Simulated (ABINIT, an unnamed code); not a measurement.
An input for ABINIT 10.8.3 (SrZrO3 (P4mm)):

```
acell 3*1.0 Angstrom
rprim 
  4.176861000000 0.000000000000 0.000000000000
  0.000000000000 4.176861000000 0.000000000000
  0.000000000000 0.000000000000 4.274988000000
ntypat 3
znucl 38 40 8
natom 5
typat 1 2 3 3 3
xred 
  0.500000000000 0.500000000000 0.558984000000
  0.000000000000 0.000000000000 0.004599000000
  0.000000000000 0.000000000000 0.479002000000
  0.500000000000 0.000000000000 0.950708000000
  0.000000000000 0.500000000000 0.950708000000
pp_dirpath "pseudos"
pseudos "Sr.upf, Zr.upf, O.upf"
ecut 36
ngkpt 2 2 2
nshiftk 1
shiftk 0 0 0
kptopt 1
chksymbreak 0
iscf -2
irdden 1
istwfk *1
nband 155
nbdbuf 14
tolwfr 1e-09
nstep 60
prtvol 0
indata_prefix "in"
outdata_prefix "out"
tmpdata_prefix "tmp"
```

```sh
OMP_NUM_THREADS=1 mpirun -n 4 abinit run.abi > log
```

Q: How long will it take on 4 MPI ranks of Intel Xeon Platinum 8488C (Sapphire Rapids), shared host, and how much memory?

It took 57 s; on shared hardware allow 29 s to 1.9 min. Peak host memory was 0.4 GiB.

[Paths, hosts, dates, memory and timing lines, banners, echoed tables and standing remarks are left out of the program output.]

[Logs are printed without paths, hosts, clocks, repeated set-up lines and the standing remarks that a program may print on its own settings, such as how far it seeks lower states.]

[Runs of the session that timed out or met a known fault of the program may be left out.]

[Hosts, paths, dates, database ids (printed as entryN), source tags and the programs' standing remarks are cut or masked in the printed files.]

[G0W0 gaps are taken among the corrected bands and points alone; a level outside them can change the order at an edge.]

[Where the unnamed code stands beside ABINIT at settings called matched, ABINIT's density can come from a denser mesh and the files from another edition; pairs whose starting gaps differed by over 0.03 eV were left out, so agreement reads better than it is.]
